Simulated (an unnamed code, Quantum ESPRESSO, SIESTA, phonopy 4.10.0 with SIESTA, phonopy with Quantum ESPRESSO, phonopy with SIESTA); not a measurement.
# Li2O (Fm-3m once relaxed): what a setting does to phonons from forces, part 2 of 2

Which setting is enough for the force constants of Li2O (Fm-3m once relaxed)?

Quantum ESPRESSO 7.5; DFT LDA, scalar-relativistic, plane waves, JTH PAW pseudopotentials (first level; the others are named where they enter).

So far, highest optical zone-centre mode (no LO-TO term) (cm⁻¹): step 5 (force constants by phonopy, Quantum ESPRESSO LDA (own cell)) 561; step 7 (force constants by phonopy, smearing 0.1 eV) 629; step 10 (force constants by phonopy, smearing 0.02 eV) 629; step 13 (from forces to phonons, smearing 0.05 eV) 629; step 16 (force constants by phonopy, smearing 0.2 eV) 629.

## Step 17: Side by side: Quantum ESPRESSO LDA JTH PAW 50 (own cell) and SIESTA LDA DZ, width 0.2 eV (continued)

Optical modes, paired by symmetry label. Frequencies side by side, by row:

| q (reciprocal lattice) | mode | Quantum ESPRESSO LDA JTH PAW 50 (own cell) (cm⁻¹) | SIESTA LDA DZ, width 0.2 eV (cm⁻¹) |
| --- | --- | --- | --- |
| 0 0 0 | 4 | 481.2 | 526.7 |
| 0 0 0 | 5 | 481.2 | 526.7 |
| 0 0 0 | 6 | 481.2 | 526.7 |
| 0 0 0 | 7 | 560.8 | 628.6 |
| 0 0 0 | 8 | 560.8 | 628.6 |
| 0 0 0 | 9 | 560.8 | 628.6 |

The largest difference on the solved modes is 67.8 cm⁻¹, 12 % of the first level's highest frequency, on a mode that goes from 561 to 629 cm⁻¹.

## Step 18: Displaced cells, smearing 0.4 eV

The input, forces.py:

```python
import os
import numpy as np
from ase.io import read, write
from ase.units import Rydberg
from ase.calculators.siesta import Siesta
from ase.calculators.siesta.parameters import Species
from glob import glob

def calculator(label):
    return Siesta(label='siesta', directory=label, command='mpirun -n 4 siesta < PREFIX.fdf > PREFIX.out', xc='PW92', basis_set='DZ',
                  energy_shift=0.002 * Rydberg, mesh_cutoff=800 * Rydberg, spin='non-polarized', pseudo_path=os.path.abspath('pseudo'), symlink_pseudos=True,
                  species=[Species(symbol=e, basis_set='DZ', pseudopotential=e + '.psml') for e in ['Li', 'O']],
                  fdf_arguments={'kgrid.MonkhorstPack': ['8 0 0 0.0', '0 8 0 0.0', '0 0 8 0.0'], 'SCF.DM.Tolerance': 1e-6, 'MaxSCFIterations': 200, 'SCF.MustConverge': True,
                                 'ElectronicTemperature': '0.4 eV', 'SCF.Mixer.Weight': 0.2, 'SCF.Mixer.History': 8, 'Diag.ParallelOverK': True, 'PAO.Polarization.NonPerturbative': True,
                                 'Grid.CellSampling': ['0.5 0.5 0.0', '0.5 0.0 0.5', '0.0 0.5 0.5']})

forces = []
for name in sorted(glob('POSCAR-*')):
    atoms = read(name, format='vasp')
    atoms.calc = calculator(name.replace('POSCAR', 'disp'))
    forces.append(atoms.get_forces())
    print(name, 'energy', round(atoms.get_potential_energy(), 6), 'eV  largest force', round(float(abs(forces[-1]).max()), 5), 'eV/A', flush=True)
np.save('forces.npy', np.array(forces))
```

The input, POSCAR:

```
Li O 
 1.0000000000000000
     1.5940364878462281    0.9203173953561046    2.6030506844009720
    -1.5940364878462279    0.9203173953561049    2.6030506844009720
     0.0000000000000000   -1.8406347907122094    2.6030506844009715
 Li  O  
   2   1
Direct
  0.2500000000000000  0.2500000000000000  0.2499999999999999
  0.7500000000000000  0.7500000000000000  0.7499999999999999
  0.0000000000000000 -0.0000000000000000 -0.0000000000000000
```

The input, displace.py:

```python
import phonopy
from phonopy.interface.calculator import read_crystal_structure, write_supercells_with_displacements

cell, info = read_crystal_structure('POSCAR', interface_mode='vasp')
ph = phonopy.Phonopy(cell, supercell_matrix=[1, 1, 1], primitive_matrix='P')
ph.generate_displacements(distance=0.02)
write_supercells_with_displacements('vasp', ph.supercell, ph.supercells_with_displacements)
ph.save('phonopy_disp.yaml')
print(len(ph.supercells_with_displacements), 'displaced supercells of', len(ph.supercell), 'atoms')
```

The run is started by

```
python displace.py
python forces.py
```

The largest force components lie between 0.11 and 0.12 eV/Å.

## Step 19: Force constants by phonopy, smearing 0.4 eV

The input, phonons.py:

```python
import numpy as np
import phonopy

ph = phonopy.load('phonopy_disp.yaml', produce_fc=False, is_nac=False)
f = np.load('forces.npy')
ph.forces = f - f.mean(axis=1, keepdims=True)
ph.produce_force_constants()
ph.symmetrize_force_constants()
ph.run_qpoints([[0, 0, 0]])
print('THz', np.round(ph.qpoints.frequencies[0], 3))
ph.set_irreps([0, 0, 0], degeneracy_tolerance=0.05)
ph.show_irreps()
```

The run is started by

```
python phonons.py
```

The highest optical mode goes from 561 cm⁻¹ in the first run to 629 cm⁻¹ in the same cell.

## Step 20: The two compared: Quantum ESPRESSO LDA JTH PAW 50 (own cell) and SIESTA LDA DZ, width 0.4 eV

Numbers from this step:

```yaml
root_mean_square_difference: 57.69 cm⁻¹
largest_difference: 67.76 cm⁻¹
```

Optical modes, paired by symmetry label. Frequencies side by side, by row:

| q (reciprocal lattice) | mode | Quantum ESPRESSO LDA JTH PAW 50 (own cell) (cm⁻¹) | SIESTA LDA DZ, width 0.4 eV (cm⁻¹) |
| --- | --- | --- | --- |
| 0 0 0 | 4 | 481.2 | 526.7 |
| 0 0 0 | 5 | 481.2 | 526.7 |
| 0 0 0 | 6 | 481.2 | 526.7 |
| 0 0 0 | 7 | 560.8 | 628.6 |
| 0 0 0 | 8 | 560.8 | 628.6 |
| 0 0 0 | 9 | 560.8 | 628.6 |

The largest difference on the solved modes is 67.8 cm⁻¹, 12 % of the first level's highest frequency, on a mode that goes from 561 to 629 cm⁻¹.

## Step 21: All levels side by side

Results are set side by side.

Optical modes at the zone centre, no LO-TO term. Levels:

| level | volume (Å³/atom) | highest (cm⁻¹) | median (cm⁻¹) | lowest optical (cm⁻¹) | imaginary modes |
| --- | --- | --- | --- | --- | --- |
| Quantum ESPRESSO LDA JTH PAW 50 (own cell) | 7.637 | 560.8 | 521 | 481.2 | 0 |
| SIESTA LDA DZ, width 0.1 eV | 7.637 | 628.6 | 577.6 | 526.7 | 0 |
| SIESTA LDA DZ, width 0.02 eV | 7.637 | 628.6 | 577.6 | 526.7 | 0 |
| SIESTA LDA DZ, width 0.05 eV | 7.637 | 628.6 | 577.6 | 526.7 | 0 |
| SIESTA LDA DZ, width 0.2 eV | 7.637 | 628.6 | 577.6 | 526.7 | 0 |
| SIESTA LDA DZ, width 0.4 eV | 7.637 | 628.6 | 577.6 | 526.7 | 0 |

The highest mode spans 560.8 to 628.6 cm⁻¹ over the rows.

## Step 22: What came out

```json
{"space group after relaxation": "Fm-3m", "highest and lowest optical mode, Quantum ESPRESSO LDA JTH PAW 50 (own cell)": "561 and 481 cm⁻¹", "highest and lowest optical mode, SIESTA LDA DZ, width 0.1 eV": "629 and 527 cm⁻¹", "highest and lowest optical mode, SIESTA LDA DZ, width 0.02 eV": "629 and 527 cm⁻¹", "highest and lowest optical mode, SIESTA LDA DZ, width 0.05 eV": "629 and 527 cm⁻¹", "highest and lowest optical mode, SIESTA LDA DZ, width 0.2 eV": "629 and 527 cm⁻¹", "highest and lowest optical mode, SIESTA LDA DZ, width 0.4 eV": "629 and 527 cm⁻¹", "highest optical zone-centre mode (no LO-TO term) (first level)": "560.8 cm⁻¹"}
```

Beside width 0.1 eV, width 0.02 eV, width 0.05 eV, width 0.2 eV and width 0.4 eV hold all modes within the tolerance of 6 cm⁻¹, so every setting tried is enough at that level. Against the plane-wave reference width 0.1 eV misses by 10 % of its highest frequency (root mean square), an offset that the series doesn't resolve (program, basis, potentials). With Quantum ESPRESSO LDA the optical modes of Li2O at the zone centre run from 481 to 561 cm⁻¹, so it is stable at Γ. Without the LO-TO term the highest polar mode is the transverse one. No row of the table has an imaginary mode at the zone centre; other wavevectors were not solved. All members share one cell. These are harmonic frequencies at zero temperature: anharmonic shifts and linewidths and thermal expansion are left out. The unnamed code's run uses PAW files made for PBE under another functional.

[Host names and launcher messages were left out of these logs when they were recorded.]

[Logs are printed without paths, hosts, clocks, repeated set-up lines and the standing remarks that a program may print on its own settings, such as how far it seeks lower states.]

[Hosts, paths, dates, database ids (printed as entryN), source tags and the programs' standing remarks are cut or masked in the printed files.]
